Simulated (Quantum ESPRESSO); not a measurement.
# Simulated XPS, UPS and emission spectra of Ga, part 15 of 19

Aim: the valence spectrum of Ga from He I to hard X-rays, and which orbitals make each feature.

Quantum ESPRESSO 7.5; DFT, PBE, plane waves, ultrasoft GBRV pseudopotentials, scalar-relativistic (the session's first sound run).

So far. Step 12 (Another volume: self-consistent run): For the pressure, step 2 gave 1.30 GPa; this run, with scale 0.96, gives 3.87 GPa (+198 %). Step 15 (Another volume: bands): Of the bands kept, 6 cross the Fermi level on this path.

### 17. Other settings: levels for the DOS

Level of this step: DFT, PBE, plane waves, ultrasoft GBRV pseudopotentials, scalar-relativistic; changed: ecutwfc = 24, mixing_beta = 0.7, mixing_mode = "TF" (Quantum ESPRESSO).

The levels for the density of states are solved on the fixed potential, without another SCF cycle.

Input file nscf.in:

```
&control
  calculation = 'nscf'
  prefix = 'pes'
  outdir = './tmp'
  pseudo_dir = './pp'
  verbosity = 'high'
/
&system
  ibrav = 0
  nat = 4
  ntyp = 1
  ecutwfc = 24.0
  ecutrho = 120.0
  occupations = 'smearing'
  nbnd = 50
  smearing = 'fd'
  degauss = 0.00367
/
&electrons
  conv_thr = 2.4e-08
  mixing_beta = 0.7
  electron_maxstep = 120
  mixing_mode = 'TF'
  diago_full_acc = .true.
  mixing_ndim = 8
/
ATOMIC_SPECIES
Ga 69.7230 ga_pbe_v1.4.uspp.F.UPF
CELL_PARAMETERS angstrom
 2.261500000 -3.830500000 0.000000000
 2.261500000 3.830500000 0.000000000
 0.000000000 0.000000000 4.524000000
ATOMIC_POSITIONS crystal
Ga 0.345100000 0.654900000 0.419000000
Ga 0.154900000 0.845100000 0.919000000
Ga 0.654900000 0.345100000 0.581000000
Ga 0.845100000 0.154900000 0.081000000
K_POINTS automatic
14 14 12 0 0 0
```

Started as:

```console
> OMP_NUM_THREADS=1 mpirun -n 4 pw.x -nk 4 -in nscf.in > nscf.out
```

The program printed:

```text
[banner, memory and clock lines left out]
Program PWSCF v.7.5 starts

          URL

     Atomic positions and unit cell read from directory:
     ./tmp/pes.save/

     Message from routine setup:
     using ibrav=0 with symmetry is DISCOURAGED, use correct ibrav instead

     G-vector sticks info

     bravais-lattice index     =            0
     lattice parameter (alat)  =       8.4060  a.u.
     unit-cell volume          =     528.9337 (a.u.)^3
     number of atoms/cell      =            4
     number of atomic types    =            1
     number of electrons       =        76.00
     number of Kohn-Sham states=           50
     kinetic-energy cutoff     =      24.0000  Ry
     charge density cutoff     =     120.0000  Ry
     Exchange-correlation=  SLA  PW   PBX  PBC
                           (   1   4   3   4   0   0   0)

     celldm(1)=   8.406013  celldm(2)=   0.000000  celldm(3)=   0.000000
     celldm(4)=   0.000000  celldm(5)=   0.000000  celldm(6)=   0.000000

     crystal axes: (cart. coord. in units of alat)
               a(1) = (   0.508400  -0.861121   0.000000 )
               a(2) = (   0.508400   0.861121   0.000000 )
               a(3) = (   0.000000   0.000000   1.017024 )

     reciprocal axes: (cart. coord. in units 2 pi/alat)
               b(1) = (  0.983478 -0.580638  0.000000 )
               b(2) = (  0.983478  0.580638 -0.000000 )
               b(3) = ( -0.000000  0.000000  0.983261 )

     PseudoPot. # 1 for Ga read from file:
     ./pp/ga_pbe_v1.4.uspp.F.UPF
     Pseudo is Ultrasoft + core correction, Zval = 19.0
     Generated by new atomic code, or converted to UPF format
     Using radial grid of  871 points,  6 beta functions with:
                l(1) =   0
                l(2) =   0
                l(3) =   1
                l(4) =   1
                l(5) =   2
                l(6) =   2
     Q(r) pseudized with  8 coefficients,  rinner =    1.250   1.250   1.250
                                                       1.250   1.250

     atomic species   valence    mass     pseudopotential
     Ga               19.00    69.72300     Ga( 1.00)

      8 Sym. Ops., with inversion, found ( 4 have fractional translation)

                                    s                        frac. trans.

      isym =  1     identity

 cryst.   s( 1) = (     1          0          0      )
                  (     0          1          0      )
                  (     0          0          1      )

 cart.    s( 1) = (  1.0000000 -0.0000000  0.0000000 )
                  ( -0.0000000  1.0000000  0.0000000 )
                  (  0.0000000  0.0000000  1.0000000 )

      isym =  2     180 deg rotation - cart. axis [0,0,1]

 cryst.   s( 2) = (    -1          0          0      )    f =( -0.5000000 )
                  (     0         -1          0      )       (  0.5000000 )
                  (     0          0          1      )       ( -0.5000000 )

 cart.    s( 2) = ( -1.0000000  0.0000000  0.0000000 )    f =(  0.0000000 )
                  (  0.0000000 -1.0000000  0.0000000 )       (  0.8611211 )
                  (  0.0000000  0.0000000  1.0000000 )       ( -0.5085122 )

      isym =  3     180 deg rotation - cart. axis [0,1,0]

 cryst.   s( 3) = (     0         -1          0      )    f =( -0.5000000 )
                  (    -1          0          0      )       (  0.5000000 )
                  (     0          0         -1      )       (  0.5000000 )

 cart.    s( 3) = ( -1.0000000 -0.0000000  0.0000000 )    f =(  0.0000000 )
                  (  0.0000000  1.0000000  0.0000000 )       (  0.8611211 )
                  (  0.0000000  0.0000000 -1.0000000 )       (  0.5085122 )

      isym =  4     180 deg rotation - cart. axis [1,0,0]

 cryst.   s( 4) = (     0          1          0      )
                  (     1          0          0      )
                  (     0          0         -1      )

 cart.    s( 4) = (  1.0000000  0.0000000  0.0000000 )
                  ( -0.0000000 -1.0000000  0.0000000 )
                  (  0.0000000  0.0000000 -1.0000000 )

      isym =  5     inversion

 cryst.   s( 5) = (    -1          0          0      )
                  (     0         -1          0      )
                  (     0          0         -1      )

 cart.    s( 5) = ( -1.0000000  0.0000000  0.0000000 )
                  (  0.0000000 -1.0000000  0.0000000 )
                  (  0.0000000  0.0000000 -1.0000000 )

      isym =  6     inv. 180 deg rotation - cart. axis [0,0,1]

 cryst.   s( 6) = (     1          0          0      )    f =( -0.5000000 )
                  (     0          1          0      )       (  0.5000000 )
                  (     0          0         -1      )       (  0.5000000 )

 cart.    s( 6) = (  1.0000000 -0.0000000  0.0000000 )    f =(  0.0000000 )
                  ( -0.0000000  1.0000000  0.0000000 )       (  0.8611211 )
                  (  0.0000000  0.0000000 -1.0000000 )       (  0.5085122 )

      isym =  7     inv. 180 deg rotation - cart. axis [0,1,0]

 cryst.   s( 7) = (     0          1          0      )    f =( -0.5000000 )
                  (     1          0          0      )       (  0.5000000 )
                  (     0          0          1      )       ( -0.5000000 )

 cart.    s( 7) = (  1.0000000  0.0000000  0.0000000 )    f =(  0.0000000 )
                  ( -0.0000000 -1.0000000  0.0000000 )       (  0.8611211 )
                  (  0.0000000  0.0000000  1.0000000 )       ( -0.5085122 )

      isym =  8     inv. 180 deg rotation - cart. axis [1,0,0]

 cryst.   s( 8) = (     0         -1          0      )
                  (    -1          0          0      )
                  (     0          0          1      )

 cart.    s( 8) = ( -1.0000000 -0.0000000  0.0000000 )
                  (  0.0000000  1.0000000  0.0000000 )
                  (  0.0000000  0.0000000  1.0000000 )

   Cartesian axes

     site n.     atom                  positions (alat units)
         1        Ga     tau(   1) = (   0.5083998   0.2667753   0.4261332  )
         2        Ga     tau(   2) = (   0.5083998   0.5943458   0.9346455  )
         3        Ga     tau(   3) = (   0.5083998  -0.2667753   0.5908912  )
         4        Ga     tau(   4) = (   0.5083998  -0.5943458   0.0823790  )

   Crystallographic axes

     site n.     atom                  positions (cryst. coord.)
         1        Ga     tau(   1) = (  0.3451000  0.6549000  0.4190000  )
         2        Ga     tau(   2) = (  0.1549000  0.8451000  0.9190000  )
         3        Ga     tau(   3) = (  0.6549000  0.3451000  0.5810000  )
         4        Ga     tau(   4) = (  0.8451000  0.1549000  0.0810000  )

     number of k points=   399  Fermi-Dirac smearing, width (Ry)=  0.0037
[...]
Computing kpt #:     4  of   100 on this pool

     Computing kpt #:     5  of   100 on this pool

     Computing kpt #:     6  of   100 on this pool

     Computing kpt #:     7  of   100 on this pool

     Computing kpt #:     8  of   100 on this pool

     Computing kpt #:     9  of   100 on this pool

     Computing kpt #:    10  of   100 on this pool

     Computing kpt #:    11  of   100 on this pool

     Computing kpt #:    12  of   100 on this pool

     Computing kpt #:    13  of   100 on this pool

     Computing kpt #:    14  of   100 on this pool

     Computing kpt #:    15  of   100 on this pool

     Computing kpt #:    16  of   100 on this pool

[...]
Computing kpt #:    93  of   100 on this pool

     Computing kpt #:    94  of   100 on this pool

     Computing kpt #:    95  of   100 on this pool

     Computing kpt #:    96  of   100 on this pool

     Computing kpt #:    97  of   100 on this pool

     Computing kpt #:    98  of   100 on this pool

     Computing kpt #:    99  of   100 on this pool

     Computing kpt #:   100  of   100 on this pool

     ethr =  3.16E-11,  avg # of iterations = 33.8

     End of band structure calculation

          k = 0.0000 0.0000 0.0000 (  1065 PWs)   bands (ev):

   -84.4562 -84.4553 -84.4510 -84.4416 -84.4380 -84.4358 -84.4231 -84.3879
   -84.3847 -84.3835 -84.3763 -84.3141  -5.0447  -5.0348  -5.0327  -5.0069
    -4.9664  -4.9360  -4.8961  -4.8366  -4.8289  -4.8099  -4.7951  -4.7946
    -4.7920  -4.7603  -4.7314  -4.6744  -4.6354  -4.6244  -4.5894  -4.5155
    -0.6124   6.1551   6.7202   8.6473   8.7345   9.6381  11.3129  11.3384
    11.4493  15.4831  15.7939  16.9809  17.1889  17.7820  18.4119  18.4322
    18.8253  18.8610

     occupation numbers
     1.0000   1.0000   1.0000   1.0000   1.0000   1.0000   1.0000   1.0000
     1.0000   1.0000   1.0000   1.0000   1.0000   1.0000   1.0000   1.0000
     1.0000   1.0000   1.0000   1.0000   1.0000   1.0000   1.0000   1.0000
     1.0000   1.0000   1.0000   1.0000   1.0000   1.0000   1.0000   1.0000
     1.0000   1.0000   1.0000   1.0000   1.0000   1.0000   0.0000   0.0000
     0.0000   0.0000   0.0000   0.0000   0.0000   0.0000   0.0000   0.0000
     0.0000   0.0000

          k = 0.0000 0.0000 0.0819 (  1069 PWs)   bands (ev):

   -84.4591 -84.4583 -84.4575 -84.4572 -84.4361 -84.4344 -84.3967 -84.3962
   -84.3860 -84.3858 -84.3756 -84.3571  -5.0520  -5.0316  -5.0176  -5.0089
    -4.9680  -4.9386  -4.9017  -4.8547  -4.8199  -4.8170  -4.8093  -4.7829
    -4.7829  -4.7566  -4.7384  -4.6665  -4.6361  -4.6246  -4.6029  -4.5190
[...]
18.9320  19.4530

     occupation numbers
[...]
0.0000   0.0000

          k = 0.0000 0.0000 0.1639 (  1073 PWs)   bands (ev):

[...]
20.0121  20.5295

     occupation numbers
[...]
0.0000   0.0000

          k = 0.0000 0.0000 0.2458 (  1063 PWs)   bands (ev):

[...]
21.3319  21.3822

     occupation numbers
[...]
0.0000   0.0000

          k = 0.0000 0.0000 0.3278 (  1059 PWs)   bands (ev):

[...]
21.9754  22.7932

     occupation numbers
[...]
0.0000   0.0000

          k = 0.0000 0.0000 0.4097 (  1052 PWs)   bands (ev):

[...]
23.4113  24.3471

     occupation numbers
[...]
0.0000   0.0000

          k = 0.0000 0.0000-0.4916 (  1058 PWs)   bands (ev):

[...]
24.5911  24.5911

     occupation numbers
[...]
0.0000   0.0000

          k = 0.0702 0.0415 0.0000 (  1063 PWs)   bands (ev):

[...]
18.7611  19.5014

     occupation numbers
[...]
k = 0.0702 0.0415 0.0819 (  1070 PWs)   bands (ev):

[...]
occupation numbers
[...]
k = 0.0702 0.0415 0.1639 (  1073 PWs)   bands (ev):

[...]
occupation numbers
[...]
k = 0.0702 0.0415 0.2458 (  1062 PWs)   bands (ev):

[...]
occupation numbers
[...]
k = 0.0702 0.0415 0.3278 (  1056 PWs)   bands (ev):

[...]
occupation numbers
[...]
k = 0.0702 0.0415 0.4097 (  1049 PWs)   bands (ev):

[...]
occupation numbers
[...]
k = 0.0702 0.0415-0.4916 (  1054 PWs)   bands (ev):

[...]
occupation numbers
[...]
k = 0.1405 0.0829 0.0000 (  1062 PWs)   bands (ev):

[...]
occupation numbers
[...]
k = 0.1405 0.0829 0.0819 (  1065 PWs)   bands (ev):

[...]
occupation numbers
[...]
k = 0.1405 0.0829 0.1639 (  1067 PWs)   bands (ev):

[...]
k = 0.1405 0.0829 0.2458 (  1058 PWs)   bands (ev):

[...]
k = 0.1405 0.0829 0.3278 (  1048 PWs)   bands (ev):

[...]
[... cut ...]
00   1.0000   1.0000   1.0000
[...]
k = 0.7025 0.0829 0.1639 (  1045 PWs)   bands (ev):

[...]
k = 0.7025 0.0829 0.2458 (  1043 PWs)   bands (ev):

[...]
k = 0.7025 0.0829 0.3278 (  1045 PWs)   bands (ev):

[...]
k = 0.7025 0.0829 0.4097 (  1053 PWs)   bands (ev):

[...]
k = 0.7025 0.0829-0.4916 (  1056 PWs)   bands (ev):

[...]
k =-0.2107-0.4562 0.0000 (  1045 PWs)   bands (ev):

[...]
k =-0.2107-0.4562 0.0819 (  1046 PWs)   bands (ev):

[...]
k =-0.2107-0.4562 0.1639 (  1044 PWs)   bands (ev):

[...]
k =-0.2107-0.4562 0.2458 (  1046 PWs)   bands (ev):

[...]
k =-0.2107-0.4562 0.3278 (  1049 PWs)   bands (ev):

[...]
k =-0.2107-0.4562 0.4097 (  1053 PWs)   bands (ev):

[...]
k =-0.2107-0.4562-0.4916 (  1052 PWs)   bands (ev):

[...]
occupation numbers
[...]
k =-0.1405-0.4147 0.0000 (  1053 PWs)   bands (ev):

[...]
occupation numbers
[...]
k =-0.1405-0.4147 0.0819 (  1048 PWs)   bands (ev):

[...]
occupation numbers
[...]
k =-0.1405-0.4147 0.1639 (  1044 PWs)   bands (ev):

[...]
occupation numbers
[...]
0.0000   0.0000

          k =-0.1405-0.4147 0.2458 (  1044 PWs)   bands (ev):

[...]
21.5843  22.0637

     occupation numbers
[...]
0.0000   0.0000

          k =-0.1405-0.4147 0.3278 (  1045 PWs)   bands (ev):

[...]
21.6184  22.3109

     occupation numbers
[...]
0.0000   0.0000

          k =-0.1405-0.4147 0.4097 (  1049 PWs)   bands (ev):

[...]
21.2431  22.0351

     occupation numbers
[...]
0.0000   0.0000

          k =-0.1405-0.4147-0.4916 (  1042 PWs)   bands (ev):

[...]
-4.7099  -4.7099  -4.6641  -4.6641  -4.6199  -4.6199  -4.5555  -4.5555
     2.5012   2.5012   5.8020   5.8020   7.8855   7.8855  11.6549  11.6549
    14.9383  14.9383  17.6343  17.6343  19.0847  19.0847  21.0353  21.0353
    21.7482  21.7482

     occupation numbers
     1.0000   1.0000   1.0000   1.0000   1.0000   1.0000   1.0000   1.0000
     1.0000   1.0000   1.0000   1.0000   1.0000   1.0000   1.0000   1.0000
     1.0000   1.0000   1.0000   1.0000   1.0000   1.0000   1.0000   1.0000
     1.0000   1.0000   1.0000   1.0000   1.0000   1.0000   1.0000   1.0000
     1.0000   1.0000   1.0000   1.0000   1.0000   1.0000   0.0000   0.0000
     0.0000   0.0000   0.0000   0.0000   0.0000   0.0000   0.0000
```

It took 80 s on 4 MPI ranks of Arm Neoverse V2, shared host.

The run finished with changed settings (ecutwfc = 24, mixing_beta = 0.7 and mixing_mode = "TF"); it serves as a test.

(Continued in part 16 of 19.)

[Logs are printed without paths, hosts, clocks, repeated set-up lines and the standing remarks that a program may print on its own settings, such as how far it seeks lower states.]

[Hosts, paths, dates, database ids (printed as entryN), source tags and the programs' standing remarks are cut or masked in the printed files.]

[Maps of the electrostatic potential energy from the unnamed code leave out the sawtooth potential of an applied field or a dipole correction, so their vacuum need not be flat; work functions include it.]

[Peak lists hold at most the 14 tallest peaks of each spectrum; further lines can be left out.]
